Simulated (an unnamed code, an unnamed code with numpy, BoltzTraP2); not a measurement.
# Strain and the band edges of NaLaS2, part 2 of 2

What does a small strain do to the gap and valleys of NaLaS2? The cell was relaxed beforehand at this level; its volume lies 6.1 % under that of the starting entry.

unnamed code; DFT LDA, scalar-relativistic, plane waves, PAW.

So far. Step 7 (Strained cell: along x, -0.5 %): The run ends at a pressure of 0.31 GPa. Step 8 (Strained cell: along z, +0.5 %): The run ends at a pressure of -0.40 GPa.

### 9. Strained cell: along z, -0.5 %

The opposite sign, so that central differences cancel the even orders.

The cell differs from the one that the last finished run ended in (c 5.592 → 5.536 Å).

input.yaml reads:

```yaml
crystal:
  lattice:
    - [4.1052658087, 0.0, 0.0]
    - [0.0, 4.1052658087, 0.0]
    - [0.0, 0.0, 5.5364677724]
  atoms:
    - { symbol: Na, position: [0.0, 0.0, 0.0] }
    - { symbol: La, position: [0.5, 0.5, 0.5] }
    - { symbol: S, position: [0.0, 0.0, 0.5] }
    - { symbol: S, position: [0.5, 0.5, 0.0] }
kpoints:
  mp_grid: { grid: [8, 8, 6] }
hamiltonian:
  xc: lda
scf:
  occupations: { method: gaussian, width: 0.01 }
  n_extra_bands: 7
output:
  forces: true
  stress: true
  eigenvalues: true
  eigenstates: { kpoints: [[0.0, 0.0, 0.0], [0.5, 0.5, 0.0]] }
  write_potential: true
  volumetric_format: npy
```

On the command line:

```console
dft run input.yaml --threads 2 --pin off --max-ram 5120MiB --backend cpu --events-out ev --progress --plain --runs-dir out
```

Numbers of over 12 decimals in the logs are rounded to 6 here.

Output:

```text
[...]
Crystal: 4 atoms, lattice volume = 93.307 Å³
Basis set: ecut = 420 eV, 1835 PW (Γ)
Bands: 23, of which v1, the nominal top of the filled ones, is band 16 counted from 1 (15 counted from 0)
Symmetry: 16 space group operations
[...]
k-points: 60 of 384
[...]
k-point 0: bands = [... 12 lower, 5.1080, 6.2811, 6.2811, 6.3546, 6.9485, 9.5837, 9.7840, 9.8419, ... 3 higher]
  k-point 1: bands = [... 12 lower, 5.1151, 5.7219, 6.1605, 6.1605, 6.9710, 9.5646, 9.7806, 9.7916, ... 3 higher]
  k-point 2: bands = [... 12 lower, 5.1328, 5.1328, 5.9455, 5.9455, 7.0177, 9.5236, 9.7631, 9.7631, ... 3 higher]
  k-point 59: bands = [... 12 lower, 4.4742, 4.5679, 4.9544, 4.9544, 9.5960, 9.5960, 9.6506, 9.6506, ... 3 higher]
[key lines of the parts left out:]
SCF converged after 7 iterations
Free energy (F): -9289.021612 eV
Fermi energy:    6.679013 eV
P = ⅓ Tr σ = 0.4166 GPa (4.166 kbar)
```

It took 4 s on 2 threads of Arm Neoverse V2, shared host; peak memory 0.41 GiB; 7.7 s of CPU time.

From the run's Fermi level; bands 1 to 16 are filled. Levels at the listed points:

```
 k1   k2  k3  band 14 (eV)  band 15 (eV)  band 16 (eV)  band 17 (eV)  band 18 (eV)  band 19 (eV)
  0    0   0        -0.398        -0.398       -0.3244        0.2695         2.905         3.105
0.5  0.5   0        -1.161        -1.161       -0.2695         1.361         1.361         2.916
```

The run ends at a pressure of 0.42 GPa.

### 10. Deformation potentials

Levels of different cells share no zero. Differences between bands need none; single edges are taken against the potential at the nuclei and a deep semicore band.

This step: DFT LDA, scalar-relativistic, plane waves, PAW (unnamed code with numpy post-processing).

This step gave:

```yaml
modulus_for_uniform_scaling_voigt: 68.2 GPa
conduction_volume_potential: 2.824 eV, from the deepest semicore band
valence_volume_potential: -1.039 eV, from the deepest semicore band
longitudinal_constants: 107.9, 107.9, 202.8 GPa, along x, y and z of the run's Cartesian frame, ions relaxed
effective_acoustic_potentials: 4.82, 3.33 eV, electrons and holes, as the scattering model takes them: the volume part, with a shear part where a uniaxial potential or b and d were obtained; below cubic symmetry the r.m.s. over the strain directions that were run, each counted once
bulk_modulus: 66.6 GPa
volume_deformation_potential_of_the_gap: 3.862 eV, dE_gap/dlnV
pressure_coefficient_of_the_gap: -62.7 meV/GPa
```

Central differences at +-0.005; hydro per unit volume strain; mean over a degenerate set; potential at the nuclei: smooth potential under a Gaussian of 0.2 Å, mean over atoms; neither reference gives absolute potentials. Deformation, by row:

```
strain        band  point  kx (Å⁻¹)  ky (Å⁻¹)  kz (Å⁻¹)  dE/d(strain), from the electrostatic potential at the nuclei (eV)  the same from the deepest semicore band (eV)  lowest branch less the mean (eV)  highest branch less the mean (eV)
 hydro  conduction      Γ         0         0         0                                                              3.489                                         2.824                                 -                                  -
 hydro     valence      M    -0.765    -0.765         0                                                             -0.373                                        -1.039                                 -                                  -
    xx  conduction      Γ         0         0         0                                                              5.378                                          5.92                                 -                                  -
    xx     valence      M    -0.765    -0.765         0                                                              0.225                                         0.767                                 -                                  -
    zz  conduction      Γ         0         0         0                                                             -0.288                                        -3.371                                 -                                  -
    zz     valence      M    -0.765    -0.765         0                                                             -1.568                                        -4.651                                 -                                  -
```

One per cent more volume, by uniform scaling, moves the gap of 0.55 eV by +39 meV.

### 11. Outcome

```
modulus for uniform scaling (Voigt)     : 68.2 GPa
conduction volume potential             : 2.824 eV, from the deepest semicore band
valence volume potential                : -1.039 eV, from the deepest semicore band
longitudinal constants                  : 107.9, 107.9, 202.8 GPa, along x, y and z of the run's Cartesian frame, ions relaxed
effective acoustic potentials           : 4.82, 3.33 eV, electrons and holes, as the scattering model takes them: the volume part, with a shear part where a uniaxial potential or b and d were obtained; below cubic symmetry the r.m.s. over the strain directions that were run, each counted once
bulk modulus                            : 66.6 GPa
volume deformation potential of the gap : 3.862 eV, dE_gap/dlnV
pressure coefficient of the gap         : -62.7 meV/GPa
```

The gap changes by 3.86 eV per unit of uniform volume strain, and by -63 meV per GPa of hydrostatic pressure. Uniform shrinking of the cell narrows the gap. Differences between bands need no reference. Shifts of a single edge depend on the reference, and neither one used here is absolute. Spin–orbit coupling is left out, which can shift and split bands of the heavier elements. Below cubic symmetry pressure strains the axes unequally, so the pressure coefficient is built from the potentials along the axes and differs from −a/B.

[Launcher and loader lines and one remark on files are left out of these logs.]

[Logs are printed without paths, hosts, clocks, repeated set-up lines and the standing remarks that a program may print on its own settings, such as how far it seeks lower states.]

[Hosts, paths, dates, database ids (printed as entryN), source tags and the programs' standing remarks are cut or masked in the printed files.]
